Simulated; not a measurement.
# NaNbO3 (Lueshite): band gap by G0W0 on LDA

How far does one-shot GW move the LDA gap of NaNbO3 (Lueshite)?

Main program and level: unnamed code; LDA, then G0W0 on it, plane waves, PAW.

## (1) The starting structure

It takes space group R3c (No. 161, trigonal). Conventional cell: a = 5.486 Å, b = 5.486 Å, c = 13.730 Å, α = 90.00°, β = 90.00°, γ = 120.00°. Na has 6 O at 2.42 to 2.50 Å nearest. Nb has 6 O at 1.89 to 2.10 Å nearest. O has 2 Nb at 1.89 to 2.10 Å and 2 Na at 2.42 to 2.50 Å nearest. Farther neighbours and most contacts between anions are not listed.

Geometry: measured cell, ions relaxed with LDA. The runs that relaxed it are not among those shown. The default PAW set here is soft_2. Its files were made with PBE.

## (2) The LDA band structure

Levels along a band path and on the mesh show where this functional puts the band edges.

This step: DFT, LDA, plane waves, PAW.

input.yaml reads:

```yaml
crystal:
  lattice:
    - [2.7428292764, 1.5835732211, 4.576709489]
    - [-2.7428292764, 1.5835732211, 4.576709489]
    - [0.0, -3.1671464421, 4.576709489]
  atoms:
    - { symbol: Na, position: [0.0019519153, 0.0019519153, 0.0019519153] }
    - { symbol: Na, position: [0.5019519153, 0.5019519153, 0.5019519153] }
    - { symbol: Nb, position: [0.7394924672, 0.7394924672, 0.7394924672] }
    - { symbol: Nb, position: [0.2394924672, 0.2394924672, 0.2394924672] }
    - { symbol: O, position: [0.9705623908, 0.4124732411, 0.5405199856] }
    - { symbol: O, position: [0.4124732411, 0.5405199856, 0.9705623908] }
    - { symbol: O, position: [0.5405199856, 0.9705623908, 0.4124732411] }
    - { symbol: O, position: [0.9124732411, 0.4705623908, 0.0405199856] }
    - { symbol: O, position: [0.0405199856, 0.9124732411, 0.4705623908] }
    - { symbol: O, position: [0.4705623908, 0.0405199856, 0.9124732411] }
kpoints:
  mp_grid: { grid: [6, 6, 6] }
  band_path:
    path:
      - [[0.0, 0.0, 0.0], [0.5, 0.5, 0.5], [0.75351947, 0.24648053, 0.5]]
      - [[0.5, -0.24648053, 0.24648053], [0.5, 0.0, 0.0], [0.0, 0.0, 0.0], [0.37324027, -0.37324027, 0.0]]
      - [[0.62675973, 0.0, 0.37324027], [0.5, 0.0, 0.5], [0.0, 0.0, 0.0]]
    npoints: 10
hamiltonian:
  xc: lda
scf:
  occupations: { method: fermi_dirac, width: 0.02 }
  n_extra_bands: 7
output:
  eigenvalues: true
  write_density: true
  write_potential: true
  elf: true
  volumetric_format: npy
```

The run is started by

```bash
dft run input.yaml --threads 3 --pin off --max-ram 92160MiB --backend cuda --events-out ev --progress --plain --runs-dir out --devices 1 --max-vram 13GiB  # rebuilt from the run's record
```

Numbers of over 12 decimals in the logs are rounded to 6 here.

The log of the run:

```text
scf.n_extra_bands = 7 over 40 filled bands (N_el = 80.0): the run solves 47 bands
GPUs: using 1 of 1 available (devices: 1).
Engine: dft, x86_64-unknown-linux-gnu
Pseudopotentials: kind: paw
Pseudopotential: Na, paw, valence charge 9, recommended cutoff 420 eV (normal), Na.paw
Pseudopotential: Nb, paw, valence charge 13, recommended cutoff 420 eV (normal), Nb.paw
Pseudopotential: O, paw, valence charge 6, recommended cutoff 420 eV (normal), O.paw
Functional definition: SPW92
  exchange = slater_x
  correlation = pw_c
device memory: the entry about to start is reckoned to put 2.6 GiB on a device that reports 51.5 GiB free (of which the cap on the GPU budget leaves the run 13.0 GiB)
GPU FFT provider: cuFFT
GPU libraries: cuBLAS 13.8.2, cuFFT 12.4.0, cuSOLVER 12.3.4
Crystal: 10 atoms, lattice volume = 119.273 Å³
Basis set: ecut = 420 eV, 2331 PW (Γ)
Bands: 47, of which v1, the nominal top of the filled ones, is band 40 counted from 1 (39 counted from 0)
Symmetry: 6 space group operations
Space group: R3c (ITA 161), of the structure as read, at distance tolerance 4.9e-5 Å
k-points: 32 of 216 (time reversal used)
Non-local potential: Na, projectors of the file, l = 0: 3, l = 1: 2, l = 2: 1
Non-local potential: Nb, projectors of the file, l = 0: 3, l = 1: 2, l = 2: 2, l = 3: 1
Non-local potential: O, projectors of the file, l = 0: 2, l = 1: 2, l = 2: 1
PAW form: soft (Blöchl's): semilocal exchange-correlation on the pseudo side does not see the compensation charge
PAW frozen core: Na, regenerated for the run's functional, and the local potential with it (the file was generated under x = pbe(κ = 0.804, μ = 0.219515), c = pbe(β = 0.066725))
PAW frozen core: Nb, regenerated for the run's functional, and the local potential with it (the file was generated under x = pbe(κ = 0.804, μ = 0.219515), c = pbe(β = 0.066725))
PAW frozen core: O, regenerated for the run's functional, and the local potential with it (the file was generated under x = pbe(κ = 0.804, μ = 0.219515), c = pbe(β = 0.066725))
PAW one-centre angular grid: Na, 110 points (default); XC on 64 Gauss nodes
PAW one-centre angular grid: Nb, 590 points (default); XC on 64 Gauss nodes
PAW one-centre angular grid: O, 110 points (default); XC on 64 Gauss nodes
Initial density: superposition of atomic densities (neutral atoms: chi_scale 0, normalization atom), corrected by the library's trained network
Initial wavefunctions: pseudopotential atomic-orbital guess
GPU buffer pool allocated for 64000 grid points (all kernels)
GPU transforms: local potential and band sums: pruned to the plane-wave sphere, on 40×40×40
Functional: x = slater, c = lda
SCF iter   1: F=—  HF=-15160.663940 eV  |F-HF|=—  |Δ(HF+E_count)|=         —  Δρ=1.90e-2  dr2=3.91e-1  ethr=1.77e-3  ⟨swp⟩=6.2  Hψ=5653  notcnv=0
preconditioner: auto → Resta (q_TF=auto, 2.553 Å⁻¹)  ε∞=4.9  [insulator: Δε(μ)=2.504 eV  Ē_g=13.316 eV  σ=0.020 eV  W_gap=1.00  n_scr=26 (ndim 8)  ℏωp=26.3 eV  f_vac=0.048  D(μ)=0.00/eV (n_scr^D=0)  ε∞_Penn≈4.9]
SCF iter   2: F=—  HF=-15160.581640 eV  |F-HF|=—  |Δ(HF+E_count)|=   8.23e-2  Δρ=7.13e-3  dr2=4.62e-2  ethr=4.89e-4  ⟨swp⟩=2.2  Hψ=2555  notcnv=0  defer=32
SCF iter   3: F=—  HF=-15160.571945 eV  |F-HF|=—  |Δ(HF+E_count)|=   9.69e-3  Δρ=2.60e-3  dr2=6.64e-3  ethr=5.78e-5  ⟨swp⟩=2.0  Hψ=2294  notcnv=0  defer=32
SCF iter   4: F=—  HF=-15160.570047 eV  |F-HF|=—  |Δ(HF+E_count)|=   1.90e-3  Δρ=5.52e-4  dr2=3.78e-4  ethr=8.30e-6  ⟨swp⟩=2.0  Hψ=2178  notcnv=0  defer=32
SCF iter   5: F=—  HF=-15160.569723 eV  |F-HF|=—  |Δ(HF+E_count)|=   3.24e-4  Δρ=1.43e-4  dr2=3.51e-5  ethr=4.73e-7  ⟨swp⟩=2.4  Hψ=2715  notcnv=0  defer=32
SCF iter   6: F=—  HF=-15160.569747 eV  |F-HF|=—  |Δ(HF+E_count)|=   2.39e-5  Δρ=3.79e-5  dr2=2.26e-6  ethr=4.39e-8  ⟨swp⟩=2.6  Hψ=2501  notcnv=0  defer=32
SCF iter   7: F=-15160.569747 eV  HF=-15160.569747 eV  |F-HF|=1.22e-8  |Δ(HF+E_count)|=   4.69e-7  Δρ=6.22e-6  dr2=5.50e-8  ethr=1.25e-10  ⟨swp⟩=6.2  Hψ=5036  notcnv=0
SCF 1 converged in 7 iterations: F = -15160.569747 eV  dr2 = 5.50e-8
  greatest PAW one-centre occupation: 0.999 electrons in one spin orbital (limit 2), on the Na atom at site 1 (counted from 0), in its partial waves of l = 0
device memory: the entry about to start is reckoned to put 2.6 GiB on a device that reports 46.5 GiB free (of which the cap on the GPU budget leaves the run 13.0 GiB)
NSCF: frozen V_eff on 73 k-points
SCF converged after 7 iterations
Free energy (F): -15160.569747 eV
Harris-Foulkes:  -15160.569747 eV  (|F-HF|=1.22e-8)
Internal energy: -15160.569747 eV  (E = F + TS)
E sigma→0 (E₀):  -15160.569747 eV
Fermi energy:    8.375747 eV
--- Per-component energies (eV) ---
  E_band       = -740.097905
  E_kinetic    = 2077.014580
  E_local      = -6151.734476  (includes V_loc(G=0)·N_el)
  E_nonlocal   = 769.912108
  E_hartree    = 2084.363839
  E_xc         = -861.199896
  E_vxc        = -1085.185659  (∫ρ·V_xc dr)
  E_paw        = -7298.694233  (= ΣΔE_a)
  E_vpaw       = -518.837881  (= ΣTr[D̂ρ^β])
  E_aug_tail   = 0.014830  (compensation charges beyond the density's cutoff)
  E_ewald      = -5781.961197
  E_core_change = 1.714698  (= ΣΔE_core)
  E_smearing   = -0.000000  (= −TS)
  E_closure    = 0.000000  (closes the sum)
  Σ components = -15160.569747   (vs F -15160.569747, Δ=0.00e0)
--- Band table (eV; the first three rows and the last of 32) ---
  k-point 0: bands = [... 36 lower, 6.1983, 6.8895, 6.9955, 6.9955, 9.7190, 9.7190, 10.0765, 12.3635, ... 3 higher]
  k-point 1: bands = [... 36 lower, 6.3200, 6.8113, 6.9302, 6.9447, 9.8814, 9.9357, 10.1864, 12.1920, ... 3 higher]
  k-point 2: bands = [... 36 lower, 6.2996, 6.6808, 6.7375, 6.7887, 10.2427, 10.5369, 10.7090, 11.6663, ... 3 higher]
  k-point 31: bands = [... 36 lower, 6.3500, 6.3500, 6.5217, 6.5217, 11.1452, 11.1452, 11.4270, 11.4270, ... 3 higher]
```

It took 8.6 s on 1 × NVIDIA H100 80GB HBM3 (shared by 6 runs) with 3 threads of AMD EPYC 7R13 (Zen 3), shared host; peak memory 0.96 GiB; 10 s of CPU time.

The column dr2 measures how far the density is from self-consistency, as an energy; F and HF (Harris–Foulkes) agree once it is small.

This step gave:

```
filled bands         : 40
gap                  : 2.723 eV
valence top at       : F
conduction bottom at : Γ
least direct gap     : 2.724 eV
```

Over mesh and path the gap is 2.723 eV, from k = (0.500, 0.000, 0.500) to k = Γ, and equal within 1 meV to the least direct gap at k = Γ.

The electronic bands at the labelled points (eV, zero at the top of the highest nominally filled band):

```tsv
point	band 37	band 38	band 39	band 40	band 41	band 42	band 43	band 44
Γ	-0.80	-0.11	0.00	0.00	2.72	2.72	3.08	5.37
halfway	-0.86	-0.18	-0.17	-0.17	3.31	3.31	3.38	5.02
T	-0.65	-0.65	-0.47	-0.47	4.15	4.15	4.43	4.43
halfway	-0.88	-0.88	-0.42	-0.42	3.89	3.89	4.51	4.51
H2	-0.89	-0.89	-0.41	-0.41	3.67	3.67	4.62	4.62
jump to H0	-0.89	-0.89	-0.41	-0.41	3.67	3.67	4.62	4.62
halfway	-0.78	-0.78	-0.40	-0.40	3.67	3.67	4.47	4.47
L	-0.53	-0.53	-0.42	-0.42	3.85	3.85	4.35	4.35
halfway	-0.75	-0.24	-0.14	-0.11	3.03	3.21	3.41	4.97
Γ	-0.80	-0.11	0.00	0.00	2.72	2.72	3.08	5.37
halfway	-0.72	-0.32	-0.28	-0.14	3.15	3.50	3.62	4.67
S0	-1.00	-0.84	-0.69	-0.14	3.15	4.15	4.43	4.66
jump to S2	-1.00	-0.84	-0.69	-0.14	3.15	4.15	4.43	4.66
halfway	-1.06	-0.99	-0.63	-0.03	2.91	4.30	4.49	4.72
F	-1.00	-0.99	-0.68	0.00	2.85	4.35	4.50	4.75
halfway	-0.73	-0.42	-0.40	-0.01	2.83	3.68	3.74	4.81
Γ	-0.80	-0.11	0.00	0.00	2.72	2.72	3.08	5.37
```

Valence density in the ac plane of the conventional cell at fractional y = 0.000, with atoms of Na and Nb and O within 0.2 Å of it. It is the smooth field of the valence electrons, not physical close to the nuclei.

Ten steps, logarithmic in the rise over the least value, from '0' (0 e/Å³) to '9' (14 e/Å³), each cell a mean:
```
861136875200048
100024653100001
000001111111000
001100001344210
432110002466434
764210001244467
774211000011367
543443200001235
113565310011111
012343210000000
420011112110014
972001256531159
861001378752148
100001246531001
000011111100000
012343200001110
433565310011224
764443100001357
774210000011367
542110001244335
111110002466421
000100001244210
420001211111014
972024653100159
```
Columns run along a (5.5 Å), rows up along c (13.7 Å), edges of the conventional cell, whose origin can differ from the input's. Atoms in or near the plane, at fractional coordinates: Na at (0.00, 0.00), Na at (0.00, 0.50), Nb at (0.00, 0.74), Nb at (0.00, 0.24), O at (0.44, 0.97), O at (0.57, 0.47).

Electrostatic potential energy in the ac plane of the conventional cell at fractional y = 0.000, with atoms of Na and Nb and O within 0.2 Å of it. With pseudopotentials it is smooth inside the atoms' cores, unlike the true potential.

Values in eV, 24 rows by 15 columns, each cell a mean:
```
-38 -15   6  11   7 -23 -44 -36  -7  12  13  11   8  -3 -31
  5   8  11  12  12   1 -12  -8   7  12  13  12  11   9   6
 11  12  13  13  13  12  11  11  11  12  13  13  13  12  11
  9  10  12  13  13  12  12  11  11  10   3   4  10  11   9
-15  -6   4  10  12  13  13  12  12   3 -18 -18   1  -1 -12
-57 -47 -15   5  11  13  13  13  13  11   4   2  -5 -34 -55
-59 -52 -19   4  11  13  13  13  13  13  12   8  -6 -39 -58
-26 -14   0   3   0   8  12  13  13  13  12  10   5  -7 -23
  7   8   8 -12 -22  -7  10  12  12  12  13  12  11   9   7
 10  11  11   7   3   8  11  11  11  12  13  13  13  12  11
 -5   3   9  12  12  12  12  11  11  12  12  12  11   7  -2
-54 -27   3  10  12  13  11  -3 -15  -9   8  11   8  -9 -47
-38 -15   5  10  12  12   6 -26 -45 -35  -4  11   9  -3 -31
  5   8  10  12  12  12  11  -1 -13  -6   9  12  11   9   6
 11  12  12  13  13  12  11  11  11  12  13  13  13  12  11
  9  10  11   7   2   7  11  11  11  12  13  13  12  11   9
-15  -6   3 -10 -21  -8  10  12  12  13  13  11   7  -1 -12
-57 -47 -15   1   2   9  13  13  13  13  12   8  -4 -34 -55
-59 -52 -19   4  11  13  13  13  13  13  12   8  -6 -39 -58
-26 -14   1   9  12  13  13  13  13  11   3   1   3  -7 -23
  7   8  10  12  13  13  12  12  11   4 -19 -20   1   9   7
 10  11  12  13  13  12  11  11  11  10   5   4  11  11  11
 -5   3   9  12  13  12  11  11  11  12  12  12  11   7  -2
-54 -27   3  11  11  -1 -15 -10   7  12  12  11   8 -10 -47
```
Columns run along a (5.5 Å; values clipped at the 3rd and 97th percentile), rows up along c (13.7 Å), edges of the conventional cell, whose origin can differ from the input's. Atoms in or near the plane, at fractional coordinates: Na at (0.00, 0.00), Na at (0.00, 0.50), Nb at (0.00, 0.74), Nb at (0.00, 0.24), O at (0.44, 0.97), O at (0.57, 0.47).

(Part 1 of 2 ends here.)

[Paths, hosts, dates, memory and timing lines, banners, echoed tables and standing remarks are left out of the program output.]

[Logs are printed without paths, hosts, clocks, repeated set-up lines and the standing remarks that a program may print on its own settings, such as how far it seeks lower states.]

[Runs of the session that timed out or met a known fault of the program may be left out.]

[Cells called generated may have been cut or substituted from an entry of the Crystallography Open Database or the Materials Project.]

[Hosts, paths, dates, database ids (printed as entryN), source tags and the programs' standing remarks are cut or masked in the printed files.]

[Where an RPA ε∞ is given, it is that of the G0W0 mesh and is not shown converged in it. Names of k-points follow the symmetry that the program found, which can be lower than the space group named. Band edges on a path are those of the sampled points; other points can move an edge, and change direct to indirect where valleys lie close.]

[Hybrid gaps are those of their k-mesh and are not shown converged in it.]
